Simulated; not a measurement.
System: FeAgO2, space group R-3m.

The structure is trigonal, space group R-3m (No. 166). Conventional cell: a = 3.039 Å, b = 3.039 Å, c = 18.590 Å, α = 90.00°, β = 90.00°, γ = 120.00°. Fe has 6 O at 2.04 Å nearest. Nearest to Ag lie 2 O at 2.07 Å. Nearest to O lie 3 Fe at 2.04 Å and 1 Ag at 2.07 Å. Farther neighbours and most contacts between anions are not listed.

```
Fe Ag O
1.0
     1.51955    0.87731    6.19667
    -3.03910    1.75463   12.39333
    -1.51955   -0.87731   12.39333
Fe Ag O
2 2 4
Direct
  0.50000 0.00000 0.50000
  0.50000 0.50000 0.50000
  0.00000 0.00000 0.00000
  0.00000 0.50000 0.00000
  0.11120 0.00000 0.11120
  0.11120 0.50000 0.11120
  0.88880 0.00000 0.88880
  0.88880 0.50000 0.88880
```

Level of theory: PBE with U = 4.5 eV on Fe d; plane-wave spin-polarised DFT, collinear, default PAW files, self-consistent single point. Run with cutoff 420 eV, 10×5×10 k-mesh, Fermi-Dirac occupations, smearing width 0.1 eV, search for lower states off, initial order antiferro q=(0,1/2,1/2) +-, supercell matrix ([1, 0, 0], [0, 2, 0], [0, 1, 1]), starting moments 4 -4 0 0 0 0 0 0 μB. Functional: PBE with U = 4.5 eV on Fe d. The cell is a database entry; whether it is the phase that this substance takes at low temperature was not checked, so the results belong to this structure alone. The program's own search for lower states was off in the run that this rests on.

Predict the site moment.

Opposed moments of equal size cancel, so the cell has no net moment. Symmetry leaves 3 kinds of site among the 8 atoms, and equivalent atoms carry values of equal size. Of the site moment by atom, the largest in size is 3.93 μB, on Fe1.

Site moment by atom:

| atom | site moment (μB) |
| --- | --- |
| Fe1 | 3.93 |
| Fe2 | -3.93 |
| Ag3 | 0.00 |
| Ag4 | 0.00 |
| O5 | -0.09 |
| O6 | 0.09 |
| O7 | -0.09 |
| O8 | 0.09 |

Cost of the run (SCF, PBE+U, spin-polarised, FeAgO2, 8 atoms, k-mesh 10×5×10, cutoff 420 eV): 32 s of wall time on 2 threads of Arm Neoverse V2, shared host.

[Logs and program files are shortened in this print: banners, set-up blocks, solver, clock and traceback lines can be left out without a mark of their own.]

[Logs are printed without paths, hosts, clocks, repeated set-up lines and the standing remarks that a program may print on its own settings, such as how far it seeks lower states.]

[Hosts, paths, dates, database ids (printed as entryN), source tags and the programs' standing remarks are cut or masked in the printed files.]

[Where a cell is said to come from a database of computed structures, the database is the Materials Project.]
